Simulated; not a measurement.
# Bands by layer and vacuum level of trilayer GaS, part 2 of 4

How far below the vacuum do the levels of trilayer GaS lie, and where along the normal do they sit?

DFT, PBEsol, plane-wave PAW, default files, scalar-relativistic (the session's first sound run).

So far, gap on the k-mesh (eV): step 2 (the crystal that the slab is cut from) 1.46.

### 3. Relaxing the atoms

System of this step: GaS. The cell holds 12 atoms: 6 S and 6 Ga. Its edges and angles: a = 3.585 Å, b = 3.585 Å, c = 35.150 Å, α = 90.0°, β = 90.0°, γ = 120.0°. It derives from GaS. How the cell was made: sheets cut from a layered crystal; 3 sheets. Regions: L1, 1 atom (1 S); L2, 1 atom (1 Ga); L3, 1 atom (1 Ga); mid, 2 atoms (2 Ga); rest, 7 atoms (5 S and 2 Ga). Vacuum lies along c.

Levels and vacuum steps follow bond lengths, so the atoms are relaxed first. A dispersion term is on, which sets the spacing of the sheets.

File input.yaml:

```yaml
crystal:
  lattice:
    - [3.585, 0.0, 0.0]
    - [-1.7925, 3.104701073, 0.0]
    - [0.0, 0.0, 35.15]
  atoms:
    - { symbol: S, position: [0.666666667, 0.333333333, 0.786628734] }
    - { symbol: Ga, position: [0.333333333, 0.666666667, 0.755761024] }
    - { symbol: Ga, position: [0.333333333, 0.666666667, 0.685206259] }
    - { symbol: S, position: [0.666666667, 0.333333333, 0.654338549] }
    - { symbol: S, position: [0.333333333, 0.666666667, 0.566145092] }
    - { symbol: Ga, position: [0.666666667, 0.333333333, 0.535277383] }
    - { symbol: Ga, position: [0.666666667, 0.333333333, 0.464722617] }
    - { symbol: S, position: [0.333333333, 0.666666667, 0.433854908] }
    - { symbol: S, position: [0.666666667, 0.333333333, 0.345661451] }
    - { symbol: Ga, position: [0.333333333, 0.666666667, 0.314793741] }
    - { symbol: Ga, position: [0.333333333, 0.666666667, 0.244238976] }
    - { symbol: S, position: [0.666666667, 0.333333333, 0.213371266] }
kpoints:
  mp_grid: { grid: [6, 6, 1] }
scf:
  occupations: { method: fermi_dirac, width: 0.02 }
  n_extra_bands: 11
hamiltonian:
  xc: pbesol
  pseudopotentials: { kind: paw }
  dispersion: d3bj
output:
  forces: true
  write_potential: true
  volumetric_format: []
relax:
  f_tol: 0.03
  max_steps: 45
```

On the command line:

```
$ dft run input.yaml --threads 4 --pin off --max-ram 12288MiB --backend cpu --events-out ev --progress --plain --runs-dir out
```

Numbers of over 12 decimals in the logs are rounded to 6 here.

The program printed:

```text
[...]
Crystal: 12 atoms, lattice volume = 391.232 Å³
Basis set: ecut = 420 eV, 7503 PW (Γ), exchange–correlation on 48×48×480 points (8 copies of the dense FFT grid, shifted against one another)
Bands: 68, of which v1, the nominal top of the filled ones, is band 57 counted from 1 (56 counted from 0)
Symmetry: 12 space group operations
[...]
k-points: 7 of 36 (time reversal used)
[...]
SCF iter   1: F=—  HF=-27779.052577 eV  |F-HF|=—  |Δ(HF+E_count)|=         —  Δρ=4.21e-3  dr2=1.57e-1  ethr=1.77e-3  ⟨swp⟩=7.3  Hψ=1895  notcnv=0
[...]
SCF iter   6: F=-27779.014937 eV  HF=-27779.014943 eV  |F-HF|=5.78e-6  |Δ(HF+E_count)|=   2.55e-5  Δρ=4.15e-5  dr2=5.28e-6  ethr=1.97e-8  ⟨swp⟩=11.3  Hψ=4938  notcnv=0
SCF 1 converged in 6 iterations: F = -27779.014937 eV  dr2 = 5.28e-6
[...]
relax step   1: F+E_penalty+E_count = -27779.01493719 eV  Δ(F+E_penalty+E_count) = +0.000e0 eV  max|allowed force component| = 2.465e-1 eV/Å  Δτ_max = 0.0000 Å  (6 SCF iters, dr2 threshold 2.25e-5 eV, accepted)
[...]
iter 1 solved again at ethr=1.81e-4 eV; its pass at ethr=3.10e-3 eV (dr2=2.06e-1 eV) is discarded
[...]
SCF iter   7: F=-27779.066360 eV  HF=-27779.066360 eV  |F-HF|=1.52e-7  |Δ(HF+E_count)|=   1.02e-6  Δρ=1.33e-5  dr2=7.76e-7  ethr=3.33e-9  ⟨swp⟩=10.9  Hψ=4643  notcnv=0
SCF 2 converged in 7 iterations: F = -27779.066360 eV  dr2 = 7.76e-7
[...]
relax step   2: F+E_penalty+E_count = -27779.06636023 eV  Δ(F+E_penalty+E_count) = -5.142e-2 eV  max|allowed force component| = 3.364e-2 eV/Å  Δτ_max = 0.1944 Å  (7 SCF iters, dr2 threshold 3.80e-6 eV, accepted)
SCF iter   1: F=—  HF=-27779.108011 eV  |F-HF|=—  |Δ(HF+E_count)|=         —  Δρ=1.17e-2  dr2=2.32e-1  ethr=2.07e-3  ⟨swp⟩=5.7  Hψ=1407  notcnv=0  defer=17
[...]
SCF iter   8: F=-27779.071399 eV  HF=-27779.071399 eV  |F-HF|=3.24e-8  |Δ(HF+E_count)|=   1.28e-7  Δρ=3.23e-6  dr2=6.05e-8  ethr=8.77e-11  ⟨swp⟩=10.0  Hψ=3854  notcnv=0
SCF 3 converged in 8 iterations: F = -27779.071399 eV  dr2 = 6.05e-8
relax step   3: F+E_penalty+E_count = -27779.07139861 eV  Δ(F+E_penalty+E_count) = -5.038e-3 eV  max|allowed force component| = 4.705e-2 eV/Å  Δτ_max = 0.1778 Å  (8 SCF iters, accepted)
SCF iter   1: F=—  HF=-27779.077857 eV  |F-HF|=—  |Δ(HF+E_count)|=         —  Δρ=4.22e-3  dr2=3.02e-2  ethr=2.51e-4  ⟨swp⟩=4.9  Hψ=1228  notcnv=0  defer=32
[...]
SCF iter   8: F=-27779.073076 eV  HF=-27779.073076 eV  |F-HF|=6.32e-9  |Δ(HF+E_count)|=   9.22e-9  Δρ=1.32e-6  dr2=9.65e-9  ethr=8.77e-11  ⟨swp⟩=9.0  Hψ=3392  notcnv=0
SCF 4 converged in 8 iterations: F = -27779.073076 eV  dr2 = 9.65e-9
relax step   4: F+E_penalty+E_count = -27779.07307582 eV  Δ(F+E_penalty+E_count) = -1.677e-3 eV  max|allowed force component| = 2.170e-2 eV/Å  Δτ_max = 0.0618 Å  (8 SCF iters, accepted)
NSCF: frozen V_eff on 7 k-points
the band table was solved once a step of the walk had ended and its energy, with any forces and stress, was formed, with the checks that follow a solve (2353 applications of the Hamiltonian). They found nothing against the state; the energy, forces and stress were not computed again (output.eigenvalues in the input reference)
SCF converged after 8 iterations
Free energy (F): -27779.073076 eV
[...]
Internal energy: -27779.073076 eV  (E = F + TS)
E sigma→0 (E₀):  -27779.073076 eV
Fermi energy:    2.939977 eV
[...]
--- Forces (eV/Å), atoms counted from 1 ---
  atom   1  S      0.00000000    -0.00000000     0.00249145
  atom   2  Ga    -0.00000000     0.00000000    -0.00295911
  atom   3  Ga    -0.00000000     0.00000000     0.00831590
  atom   4  S      0.00000000    -0.00000000    -0.01434775
  atom   5  S     -0.00000000     0.00000000     0.02170155
  atom   6  Ga     0.00000000    -0.00000000    -0.00524229
  atom   7  Ga     0.00000000    -0.00000000     0.00524229
  atom   8  S     -0.00000000     0.00000000    -0.02170155
  atom   9  S      0.00000000    -0.00000000     0.01434775
  atom  10  Ga    -0.00000000     0.00000000    -0.00831590
  atom  11  Ga    -0.00000000     0.00000000     0.00295911
  atom  12  S      0.00000000    -0.00000000    -0.00249145
  max |Σ_I F_I| component: 1.02e-16 eV/Å
--- Band table (eV; the first three rows and the last of 7) ---
  k-point 0: bands = [... 53 lower, 0.7935, 0.9754, 1.5458, 2.1578, 3.9499, 4.2411, 4.4901, 4.9276, ... 7 higher]
  k-point 1: bands = [... 53 lower, 0.4480, 1.3242, 1.6820, 2.0211, 5.0371, 5.0980, 5.1861, 5.2176, ... 7 higher]
  k-point 2: bands = [... 53 lower, -0.1268, 1.0194, 1.1073, 1.1628, 3.9832, 4.2007, 4.4348, 4.5417, ... 7 higher]
  k-point 6: bands = [... 53 lower, -0.0662, 0.2224, 0.3485, 0.3901, 3.9379, 4.1811, 4.4321, 5.4818, ... 7 higher]
--- Relaxed structure (4 steps of the walk, 4 accepted, 0 SCFs on fresh bases) ---
  F+E_penalty+E_count = -27779.07307582 eV   max|allowed force component| = 2.170e-2 eV/Å
  atoms:
    - { symbol: S, position: [0.666667, 0.333333, 0.777735] }
    - { symbol: Ga, position: [0.333333, 0.666667, 0.747241] }
    - { symbol: Ga, position: [0.333333, 0.666667, 0.678291] }
    - { symbol: S, position: [0.666667, 0.333333, 0.647962] }
    - { symbol: S, position: [0.333333, 0.666667, 0.564711] }
    - { symbol: Ga, position: [0.666667, 0.333333, 0.534427] }
    - { symbol: Ga, position: [0.666667, 0.333333, 0.465573] }
    - { symbol: S, position: [0.333333, 0.666667, 0.435289] }
    - { symbol: S, position: [0.666667, 0.333333, 0.352038] }
    - { symbol: Ga, position: [0.333333, 0.666667, 0.321709] }
    - { symbol: Ga, position: [0.333333, 0.666667, 0.252759] }
    - { symbol: S, position: [0.666667, 0.333333, 0.222265] }
```

Elapsed: 8.8 s, on 4 threads of Intel Xeon 6975P-C (Granite Rapids), shared host; peak memory 1.1 GiB.

The steps of the relaxation:

| step | energy less that of the first step (eV) | largest force component (eV/Å) |
| --- | --- | --- |
| 1 | 0.0000 | 0.2465 |
| 2 | -0.0514 | 0.0336 |
| 3 | -0.0565 | 0.0470 |
| 4 | -0.0581 | 0.0217 |

Forces are held to the 12 operations that the run works with; a distortion that breaks them can't arise in this run.

The atoms that moved most (Å):

| atom | dx | dy | dz | length |
| --- | --- | --- | --- | --- |
| S12 | 0.000 | 0.000 | 0.313 | 0.313 |
| S1 | 0.000 | 0.000 | -0.313 | 0.313 |
| Ga11 | 0.000 | 0.000 | 0.299 | 0.299 |
| Ga2 | 0.000 | 0.000 | -0.299 | 0.299 |
| Ga10 | 0.000 | 0.000 | 0.243 | 0.243 |
| Ga3 | 0.000 | 0.000 | -0.243 | 0.243 |
| S4 | 0.000 | 0.000 | -0.224 | 0.224 |
| S9 | 0.000 | 0.000 | 0.224 | 0.224 |

A gap read on the k-mesh alone can miss the band edges.

This step gave:

```yaml
free_energy: -27779.0731 eV
fermi_energy: 2.940 eV
symmetry_operations: 12
gap_on_the_k_mesh: 1.586 eV
ionisation_potential_upper_face: 5.652 eV
upper_vacuum_level_less_the_lowest_empty_level_kohn_sham_affinity: 4.066 eV
ionisation_potential_lower_face: 5.652 eV
```

The relaxation ends 4.8 meV an atom lower, with a largest force component of 0.022 eV/Å.

### 4. Layer-resolved bands, DOS and potential

This is the main run. States are solved along the surface zone's path and weighed by where they lie along the normal, since photoemission sees the top layers.

File input.yaml:

```yaml
crystal:
  lattice:
    - [3.5850000002, 0.0, 0.0]
    - [-1.7925000001, 3.1047010728, 0.0]
    - [0.0, 0.0, 35.15]
  atoms:
    - { symbol: S, position: [0.6666666667, 0.3333333333, 0.7777345768] }
    - { symbol: Ga, position: [0.3333333333, 0.6666666667, 0.7472412867] }
    - { symbol: Ga, position: [0.3333333333, 0.6666666667, 0.6782910774] }
    - { symbol: S, position: [0.6666666667, 0.3333333333, 0.6479621696] }
    - { symbol: S, position: [0.3333333333, 0.6666666667, 0.5647114334] }
    - { symbol: Ga, position: [0.6666666667, 0.3333333333, 0.5344265706] }
    - { symbol: Ga, position: [0.6666666667, 0.3333333333, 0.4655734294] }
    - { symbol: S, position: [0.3333333333, 0.6666666667, 0.4352885666] }
    - { symbol: S, position: [0.6666666667, 0.3333333333, 0.3520378304] }
    - { symbol: Ga, position: [0.3333333333, 0.6666666667, 0.3217089226] }
    - { symbol: Ga, position: [0.3333333333, 0.6666666667, 0.2527587133] }
    - { symbol: S, position: [0.6666666667, 0.3333333333, 0.2222654232] }
kpoints:
  mp_grid: { grid: [12, 12, 1] }
scf:
  occupations: { method: fermi_dirac, width: 0.02 }
  n_extra_bands: 14
hamiltonian:
  xc: pbesol
  pseudopotentials: { kind: paw }
output:
  forces: true
  write_potential: true
  volumetric_format: []
  efg: { contact_densities: true }
  dos:
    projected: true
    de: 0.05
    e_range: [-30, 12]
    method: { smearing: { sigma: 0.12, scheme: gaussian } }
  eigenstates:
    kpoints:
      - [0.33333333, 0.33333333, 0.0]
      - [0.3125, 0.3125, 0.0]
      - [0.29166667, 0.29166667, 0.0]
      - [0.27083333, 0.27083333, 0.0]
      - [0.25, 0.25, 0.0]
      - [0.22916667, 0.22916667, 0.0]
      # [... 30 more points ...]
      - [0.375, 0.25, 0.0]
      - [0.35416667, 0.29166667, 0.0]
    e_range: [-8.0, 6.0]
    unfold:
      supercell_matrix: [[1, 0, 0], [0, 1, 0], [0, 0, 1]]
      layers:
        axis: 3
        edges: [0.108467, 0.287233, 0.435031, 0.564969, 0.712766, 0.891532]
```

The program printed:

```text
[...]
Crystal: 12 atoms, lattice volume = 391.232 Å³
Basis set: ecut = 420 eV, 7503 PW (Γ), exchange–correlation on 48×48×480 points (8 copies of the dense FFT grid, shifted against one another)
Bands: 71, of which v1, the nominal top of the filled ones, is band 57 counted from 1 (56 counted from 0)
Symmetry: 12 space group operations
[...]
k-points: 19 of 144 (time reversal used)
[...]
SCF iter   1: F=—  HF=-27776.450722 eV  |F-HF|=—  |Δ(HF+E_count)|=         —  Δρ=4.30e-3  dr2=1.47e-1  ethr=1.77e-3  ⟨swp⟩=7.0  Hψ=5422  notcnv=0  defer=4
[...]
SCF iter   8: F=-27776.414501 eV  HF=-27776.414501 eV  |F-HF|=6.78e-8  |Δ(HF+E_count)|=   4.55e-7  Δρ=3.62e-6  dr2=4.53e-8  ethr=8.77e-11  ⟨swp⟩=18.2  Hψ=12585  notcnv=0
SCF 1 converged in 8 iterations: F = -27776.414501 eV  dr2 = 4.53e-8
[...]
WARN: The output density's exchange-correlation potential varies sharply where the density is thin. Do not read a vacuum level from v_tot or v_xc, or from such a field of the output density. On a cell that repeats whose density bears no net charge and no dipole along the vacuum's axis use v_es (v_loc + v_h of the components); under efield.dipole_correction with no amplitude use v_es + v_field, which holds any externa [...]
SCF converged after 8 iterations
Free energy (F): -27776.414501 eV
[...]
Internal energy: -27776.414501 eV  (E = F + TS)
E sigma→0 (E₀):  -27776.414501 eV
Fermi energy:    2.956797 eV
[...]
--- Forces (eV/Å), atoms counted from 1 ---
  atom   1  S      0.00000000     0.00000000     0.06465714
  atom   2  Ga    -0.00000000    -0.00000000     0.03921369
  atom   3  Ga     0.00000000    -0.00000000     0.03838598
  atom   4  S     -0.00000000     0.00000000    -0.00837406
  atom   5  S     -0.00000000    -0.00000000     0.02271052
  atom   6  Ga     0.00000000     0.00000000    -0.01875377
  atom   7  Ga     0.00000000     0.00000000     0.01875377
  atom   8  S     -0.00000000    -0.00000000    -0.02271052
  atom   9  S     -0.00000000     0.00000000     0.00837406
  atom  10  Ga     0.00000000    -0.00000000    -0.03838598
  atom  11  Ga    -0.00000000    -0.00000000    -0.03921369
  atom  12  S      0.00000000     0.00000000    -0.06465714
  max |Σ_I F_I| component: 7.40e-17 eV/Å
[...]
atom   1  S  V_zz =    -6.172990   η = 0.0000   by run symmetry: allowed
            electrostatic potential = -1627.883426 V   contact ρ = 19702.196385 e/Å³
  atom   2  Ga V_zz =    -7.971137   η = 0.0000   by run symmetry: allowed
            electrostatic potential = -4124.554750 V   contact ρ = 187048.375537 e/Å³
  atom   3  Ga V_zz =    -7.950314   η = 0.0000   by run symmetry: allowed
            electrostatic potential = -4124.533710 V   contact ρ = 187048.476251 e/Å³
  atom   4  S  V_zz =    -6.061403   η = 0.0000   by run symmetry: allowed
            electrostatic potential = -1627.843058 V   contact ρ = 19702.403399 e/Å³
  atom   5  S  V_zz =    -6.142819   η = 0.0000   by run symmetry: allowed
            electrostatic potential = -1627.843225 V   contact ρ = 19702.391396 e/Å³
  atom   6  Ga V_zz =    -7.951424   η = 0.0000   by run symmetry: allowed
            electrostatic potential = -4124.530962 V   contact ρ = 187048.537965 e/Å³
  atom   7  Ga V_zz =    -7.951424   η = 0.0000   by run symmetry: allowed
            electrostatic potential = -4124.530962 V   contact ρ = 187048.537965 e/Å³
  atom   8  S  V_zz =    -6.142819   η = 0.0000   by run symmetry: allowed
            electrostatic potential = -1627.843225 V   contact ρ = 19702.391396 e/Å³
  atom   9  S  V_zz =    -6.061403   η = 0.0000   by run symmetry: allowed
            electrostatic potential = -1627.843058 V   contact ρ = 19702.403399 e/Å³
  atom  10  Ga V_zz =    -7.950314   η = 0.0000   by run symmetry: allowed
            electrostatic potential = -4124.533710 V   contact ρ = 187048.476251 e/Å³
  atom  11  Ga V_zz =    -7.971137   η = 0.0000   by run symmetry: allowed
            electrostatic potential = -4124.554750 V   contact ρ = 187048.375537 e/Å³
  atom  12  S  V_zz =    -6.172990   η = 0.0000   by run symmetry: allowed
            electrostatic potential = -1627.883426 V   contact ρ = 19702.196385 e/Å³
--- Band table (eV; the first three rows and the last of 19) ---
  k-point 0: bands = [... 53 lower, 0.7904, 0.9741, 1.5440, 2.1562, 3.9488, 4.2396, 4.4892, 4.9270, ... 10 higher]
  k-point 1: bands = [... 53 lower, 0.6935, 1.1889, 1.6522, 2.1582, 4.4038, 4.6173, 4.8264, 5.3220, ... 10 higher]
  k-point 2: bands = [... 53 lower, 0.4452, 1.3227, 1.6801, 2.0196, 5.0358, 5.0966, 5.1850, 5.2169, ... 10 higher]
  k-point 18: bands = [... 53 lower, -0.0686, 0.2213, 0.3472, 0.3892, 3.9375, 4.1802, 4.4315, 5.4805, ... 10 higher]
```

Wall time 20 s (4 threads); peak memory 1.6 GiB.

This step gave:

```
free energy                                    : -27776.4145 eV
Fermi energy                                   : 2.957 eV
gap on the k-mesh                              : 1.585 eV
share of occupied states in no projected shell : 0.0033 of the occupied states in the window
ionisation potential, upper face               : 5.651 eV
ionisation potential, lower face               : 5.651 eV
```

A(k,E), total over k along the path and E. Zero: valence-band maximum.

Ten even steps from '_' (0.1 eV⁻¹) to '@' (13.1 eV⁻¹), each cell a mean:
```
----::..............--++****==--==--==++==::......--==::----
..::::::..::::::------::....::::______..--==++++++==--::::..
::::..::----------==::______..::..__________....______....::
....::::--======----::--::--::--++==::..__________..::::::..
....::--::..________::::::::::....::------::....::----......
::::..________________..::::________..::--========--..::::::
__________________________________________......____________
____________________________________________________________
____________________________________________________________
________________....................________________________
__________::--::::..............::::--::____________________
____..::::..________::**@@%%--..______..--..________________
------::________--**##@@**##%%**++--..__..::::::::----------
------::::..--**++====______--==--++******++++++==----------
--::......==**------__________::--..::::==++******==::::::--
__..::--++++::::--..............::::....__......::====::..__
__..--++++::::::::::..........::::::::....::::::::------..__
======::......::::................--::::....________..--====
--::________::______________________::..________________::--
________..::__________________________::..__________________
....::--::____....______________....____::::____________....
::::....::--::::::::::::::::::::::::::--....----------::::::
```
Columns: k along the path (Å⁻¹) from 0 to 2.76; rows upwards: E (eV) from -6.90 to 4.9.

A(k,E), top over k along the path and E. Zero: valence-band maximum.

Values in eV⁻¹, 12 rows by 16 columns, each cell a mean:
```
0.61 0.51 0.45 0.53 0.56 0.71 0.89 0.87 0.67 0.56 0.85 0.83 0.72 0.96 0.69 0.61
0.48 0.53 0.65 0.82 0.90 0.61 0.30 0.43 0.59 0.29 0.09 0.17 0.29 0.19 0.37 0.48
0.35 0.45 0.40 0.17 0.11 0.41 0.53 0.49 0.38 0.67 0.76 0.60 0.53 0.74 0.56 0.35
0.16 0.06 0.03 0.02 0.02 0.04 0.17 0.10 0.03 0.04 0.17 0.37 0.44 0.17 0.07 0.16
0.02 0.02 0.02 0.03 0.04 0.08 0.11 0.10 0.06 0.03 0.03 0.03 0.03 0.02 0.02 0.02
0.03 0.03 0.16 0.41 0.44 0.41 0.40 0.40 0.43 0.43 0.25 0.05 0.03 0.03 0.03 0.03
0.41 0.50 0.37 0.11 0.38 1.17 1.86 1.66 0.89 0.37 0.32 0.48 0.41 0.41 0.43 0.40
0.86 0.57 0.49 0.96 1.08 0.79 0.13 0.33 0.88 0.93 1.19 1.31 1.39 0.92 0.74 0.88
0.23 0.60 1.16 0.81 0.60 0.30 0.30 0.30 0.41 0.61 0.40 0.40 0.52 0.91 0.61 0.23
0.82 0.74 0.29 0.38 0.44 0.24 0.22 0.22 0.31 0.50 0.34 0.23 0.12 0.19 0.64 0.81
0.16 0.08 0.35 0.31 0.05 0.03 0.03 0.03 0.04 0.13 0.41 0.07 0.03 0.03 0.06 0.16
0.48 0.49 0.47 0.44 0.43 0.42 0.39 0.40 0.43 0.43 0.45 0.49 0.46 0.47 0.48 0.48
```
Columns: k along the path (Å⁻¹) from 0 to 2.76; rows upwards: E (eV) from -6.90 to 4.9.

A(k,E), middle over k along the path and E. Zero: valence-band maximum.

Ten even steps from '0' (0.02 eV⁻¹) to '9' (2.62 eV⁻¹), each cell a mean:
```
443222221147875444455321233244
222111234442123310013455554322
222233344530001210000011100112
122235554433333475310000012221
112321000123333213443222233211
222000000001221000134444432222
000000000000000000001222100000
000000000000000000000000000000
000000000000000000000000000000
000000011111111111000000000000
000002321111111112320000000000
001221000025973100013110000000
333210003689789653101222223333
332111366451003435775555433333
321113632400000331124666642123
011255223111111132110112244210
013652222100000122211122234310
444311122111111113222100002444
331001310000000000210000000123
000013000000000000031000000000
112320011100000111003200000011
322124332332223333342233333333
```
Columns: k along the path (Å⁻¹) from 0 to 2.76; rows upwards: E (eV) from -6.90 to 4.9.

(Continued in part 3 of 4.)

[Logs are printed without paths, hosts, clocks, repeated set-up lines and the standing remarks that a program may print on its own settings, such as how far it seeks lower states.]

[Hosts, paths, dates, database ids (printed as entryN), source tags and the programs' standing remarks are cut or masked in the printed files.]

[Maps of the electrostatic potential energy from the program leave out the sawtooth potential of an applied field or a dipole correction, so their vacuum need not be flat; work functions include it.]
